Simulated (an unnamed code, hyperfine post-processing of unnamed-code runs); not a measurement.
# Li2MnP2O7: paramagnetic NMR shifts, part 2 of 2

Aim: the shifts that the unpaired electrons of Mn give to the NMR lines of 7Li, 31P and 17O in Li2MnP2O7 at 340 K.

DFT, PBEsol+U, plane-wave PAW, default files, collinear spin, scalar-relativistic.

So far, absolute magnetization (μB): step 2 (saturated spin state) 10.0.

## Step 3: Spin flips

Above the ordering point the moments are not free: their couplings set the Weiss constant, which scales every shift. Reversing one ion measures these couplings, and shows at once how much of each shift that ion sends.

Input file input.yaml:

```yaml
crystal:
  lattice:
    - [7.804342, -2.514845, 0.0]
    - [7.804342, 2.514845, 0.0]
    - [-3.784468, 0.0, 8.188948]
  atoms:
    - { symbol: Mn, position: [0.5, 0.5, 0.0], spin: -4.1 }
    - { symbol: Mn, position: [0.5, 0.5, 0.5], spin: 4.1 }
    - { symbol: P, position: [0.2383225598, 0.9681956035, 0.313834208] }
    - { symbol: P, position: [0.0318043965, 0.7616774402, 0.186165792] }
    - { symbol: P, position: [0.7616774402, 0.0318043965, 0.686165792] }
    - { symbol: P, position: [0.9681956035, 0.2383225598, 0.813834208] }
    - { symbol: O, position: [0.9037131765, 0.7440148396, 0.6111434805] }
    - { symbol: O, position: [0.2559851604, 0.0962868235, 0.8888565195] }
    - { symbol: O, position: [0.8448507484, 0.3697192425, 0.6617750087] }
    - { symbol: O, position: [0.0156188858, 0.9843811142, 0.75] }
    - { symbol: O, position: [0.0962868235, 0.2559851604, 0.3888565195] }
    - { symbol: O, position: [0.3697192425, 0.8448507484, 0.1617750087] }
    - { symbol: O, position: [0.9843811142, 0.0156188858, 0.25] }
    - { symbol: O, position: [0.1551492516, 0.6302807575, 0.3382249913] }
    - { symbol: O, position: [0.7440148396, 0.9037131765, 0.1111434805] }
    - { symbol: O, position: [0.4521806556, 0.7527225259, 0.4346746128] }
    - { symbol: O, position: [0.7527225259, 0.4521806556, 0.9346746128] }
    - { symbol: O, position: [0.5478193444, 0.2472774741, 0.5653253872] }
    - { symbol: O, position: [0.2472774741, 0.5478193444, 0.0653253872] }
    - { symbol: O, position: [0.6302807575, 0.1551492516, 0.8382249913] }
    - { symbol: Li, position: [0.4526872623, 0.1656604109, 0.9490913419] }
    - { symbol: Li, position: [0.8343395891, 0.5473127377, 0.5509086581] }
    - { symbol: Li, position: [0.1656604109, 0.4526872623, 0.4490913419] }
    - { symbol: Li, position: [0.5473127377, 0.8343395891, 0.0509086581] }
magnetization:
  spin_polarized: true
kpoints:
  mp_grid: { grid: [5, 5, 3] }
scf:
  lower_state_search: "off"
  occupations: { method: fermi_dirac, width: 0.02 }
hamiltonian:
  xc: pbesol
  hubbard: [{ species: Mn, l: d, u_eff: 3.9 }]
output:
  efg:
    contact_densities: true
    quadrupole_moments_barn: { Mn: 0.33, O: -0.02558, Li: -0.0401 }
  forces: false
```

Launch:

```console
$ dft run input.yaml --threads 4 --pin off --max-ram 16384MiB --backend cpu --events-out ev --progress --plain --runs-dir out
```

The log of the run:

```text
[a pick of lines, long numbers rounded; other set-up, energy and force rows are left out]
[...]
atom   1  Mn V_zz =   +14.375012   η = 0.0196   by run symmetry: allowed   C_q = +114.7035 MHz
[...]
atom   2  Mn V_zz =   +14.375012   η = 0.0196   by run symmetry: allowed   C_q = +114.7035 MHz
[...]
atom   3  P  V_zz =    +5.698699   η = 0.4175   by run symmetry: allowed
[...]
atom   4  P  V_zz =    +5.698699   η = 0.4175   by run symmetry: allowed
[...]
atom   5  P  V_zz =    +5.698699   η = 0.4175   by run symmetry: allowed
[...]
atom   6  P  V_zz =    +5.698699   η = 0.4175   by run symmetry: allowed
[...]
atom   7  O  V_zz =    +8.691583   η = 0.1963   by run symmetry: allowed   C_q = -5.3759 MHz
[...]
atom   8  O  V_zz =    +8.691582   η = 0.1963   by run symmetry: allowed   C_q = -5.3759 MHz
[...]
atom   9  O  V_zz =    +8.852474   η = 0.3876   by run symmetry: allowed   C_q = -5.4754 MHz
[...]
atom  14  O  V_zz =    +8.852474   η = 0.3876   by run symmetry: allowed   C_q = -5.4754 MHz
[...]
atom  15  O  V_zz =    +8.691582   η = 0.1963   by run symmetry: allowed   C_q = -5.3759 MHz
[...]
atom  16  O  V_zz =    +9.164379   η = 0.3329   by run symmetry: allowed   C_q = -5.6684 MHz
[...]
atom  17  O  V_zz =    +9.164379   η = 0.3329   by run symmetry: allowed   C_q = -5.6684 MHz
[...]
atom  18  O  V_zz =    +9.164379   η = 0.3329   by run symmetry: allowed   C_q = -5.6684 MHz
[...]
atom  19  O  V_zz =    +9.164379   η = 0.3329   by run symmetry: allowed   C_q = -5.6684 MHz
[...]
atom  20  O  V_zz =    +8.852474   η = 0.3876   by run symmetry: allowed   C_q = -5.4754 MHz
[...]
atom  21  Li V_zz =    -0.065716   η = 0.7177   by run symmetry: allowed   C_q = +0.0637 MHz
[...]
atom  22  Li V_zz =    -0.065716   η = 0.7177   by run symmetry: allowed   C_q = +0.0637 MHz
[...]
atom  23  Li V_zz =    -0.065716   η = 0.7177   by run symmetry: allowed   C_q = +0.0637 MHz
[...]
atom  24  Li V_zz =    -0.065716   η = 0.7177   by run symmetry: allowed   C_q = +0.0637 MHz
[...]
Occupation matrices written to <dir>
```

Wall time 67 s (4 threads of Arm Neoverse V2, shared host); peak memory 2.6 GiB.

The parallel state has -19377.1450 eV at zero smearing. Each flip reverses one ion with all its periodic images. It gives an energy and, by half the change of the contact field, the share of that set of ions in each shift at 340 K (ppm; atoms of one site can get unlike shares):

| atom reversed | energy (eV) | change (meV) | Li | P | O(1) | O(2) | O(3) | O(4) |
| --- | --- | --- | --- | --- | --- | --- | --- | --- |
| Mn1 | -19377.1494 | -4.4 | 20 / 21 | 3360 / 4620 | 560 / 832 | 452 / 11900 | 1340 | 189 / 14200 |

In mean-field theory Θ = ΔE (S + 1) / (6 S k_B): Θ = -12 K. Couplings between an ion and its own images are missing, and in this cell images lie no farther than 1.2 times the shortest distance between magnetic ions, so couplings that may matter are lost and this Θ is not relied on. Θ = 0 is used for the shifts.

## Step 4: The ladder of functionals

Spin transfer to the ligands hangs on how far the functional delocalises the open shell, so other levels show how much the fields depend on it.

Contact fields (T) with all moments parallel; times on 4 threads of Arm Neoverse V2, shared host. Each level takes the cutoff that its files ask for.

| level | moment (μB) | time | Li | P | O(1) | O(2) | O(3) | O(4) |
| --- | --- | --- | --- | --- | --- | --- | --- | --- |
| PBEsol +U Mn 3.9 eV | 10.00 | 56 s | 0.00904 | 1.73 | 0.302 | 2.69 | 0.581 | 3.12 |
| PBEsol +U Mn 3 eV | 10.00 | 57 s | 0.00999 | 1.81 | 0.322 | 2.86 | 0.621 | 3.32 |
| r2SCAN | 10.00 | 1.9 min | -8.3e-4 | 1.94 | 0.379 | 3.96 | 0.812 | 4.52 |

## Step 5: Scaling to the paramagnet

The shift is δ = B · g μB (S + 1) / (3 k_B (T − Θ)) with g = 2; at 340 K and Θ = 0 K one tesla gives 4610 ppm. The anisotropy is a sum over point dipoles on the Mn ions, scaled alike; on atoms bound to Mn, spin in their own p shell adds an anisotropy that this leaves out.

| site | nucleus | δ_iso (ppm) | with the calculated Θ | reduced anisotropy (ppm) | asymmetry |
| --- | --- | --- | --- | --- | --- |
| Li | 7Li | 42 | 40 | 1790 | 0.09 |
| P | 31P | 7970 | 7700 | -913 | 0.23 |
| O(1) | 17O | 1390 | 1350 | 508 | 0.03 |
| O(2) | 17O | 12400 | 12000 | 4350 | 0.06 |
| O(3) | 17O | 2680 | 2590 | -2140 | 0.28 |
| O(4) | 17O | 14400 | 13900 | 4350 | 0.17 |

The reduced anisotropy is δ_zz − δ_iso, with zz the principal value farthest from δ_iso. The Weiss constant adds its own doubt: exchange couplings from semilocal functionals with a U can miss even their sign, and a Θ lower by 100 K would lower every shift by 23 %.

7Li MAS at 9.4 T (155.6 MHz), 62.5 kHz, 340 K; contact and dipolar shift alone, no orbital or quadrupolar part; lines under 1.5 % of the strongest are left out. NMR lines, with heights relative to the strongest:

| position (ppm) | label | intensity |
| --- | --- | --- |
| -1565.5 | Li -4 | 2.2 |
| -1163.7 | Li -3 | 12 |
| -761.9 | Li -2 | 65 |
| -360.1 | Li -1 | 100 |
| 41.7 | Li centre | 47 |
| 443.5 | Li +1 | 14 |
| 845.2 | Li +2 | 51 |
| 1247.0 | Li +3 | 26 |
| 1648.8 | Li +4 | 14 |
| 2050.6 | Li +5 | 4.0 |

31P MAS at 9.4 T (162.2 MHz), 62.5 kHz, 340 K; contact and dipolar shift alone, no orbital or quadrupolar part; lines under 1.5 % of the strongest are left out. Lines of the NMR spectrum (strongest = 100):

| position (ppm) | label | intensity |
| --- | --- | --- |
| 6817.6 | P -3 | 3.3 |
| 7203.0 | P -2 | 20 |
| 7588.4 | P -1 | 32 |
| 7973.9 | P centre | 100 |
| 8359.3 | P +1 | 65 |
| 8744.7 | P +2 | 7.7 |

## Step 6: What came out

| Quantity | Value |
| --- | --- |
| spin of Mn | 2.50 |
| Weiss constant, mean field (rough, not used) | -12 K |
| 7Li contact shift at 340 K, Θ = 0 K | 42 ppm |
| 31P contact shift at 340 K, Θ = 0 K | 7970 ppm |
| 17O contact shift at 340 K, Θ = 0 K | 1390, 12400, 2680, 14400 ppm |

In words: At 340 K the Mn moments shift 7Li on Li by 42 ppm, 31P on P by 7970 ppm, 17O on O(1) by 1390 ppm, 17O on O(2) by 12400 ppm, 17O on O(3) by 2680 ppm and 17O on O(4) by 14400 ppm, scaled with a pure Curie law. No measured Weiss constant is at hand, and the one from single flips is too rough to scale with, so the shifts are given for a pure Curie law; each 30 K of Θ would move them by about 9 %. The calculated Θ of -12 K would multiply them by 0.97. Over the levels shown that keep the moment, the field at Li runs from -8.3e-4 T (r2SCAN) to 0.00999 T (PBEsol +U Mn 3 eV); among the sites in the table it changes sign at Li. On Li the levels differ even in sign, so neither size nor sign of that shift is settled. 1 further run of this session (trial settings, or flips that did not finish) is not shown. All this holds only well above the ordering temperature and the strongest exchange, neither of which is computed. The orbital (chemical) shift and the pseudocontact shift from g anisotropy are not included. For anions bound to the magnetic ion the point-dipole anisotropy lacks the spin in their own p orbitals, and their lines are broad and relax fast. The dipole sum is for a spherical crystallite; bulk susceptibility, which broadens real lines, and quadrupolar couplings are left out.

[Logs are printed without paths, hosts, clocks, repeated set-up lines and the standing remarks that a program may print on its own settings, such as how far it seeks lower states.]

[Hosts, paths, dates, database ids (printed as entryN), source tags and the programs' standing remarks are cut or masked in the printed files.]
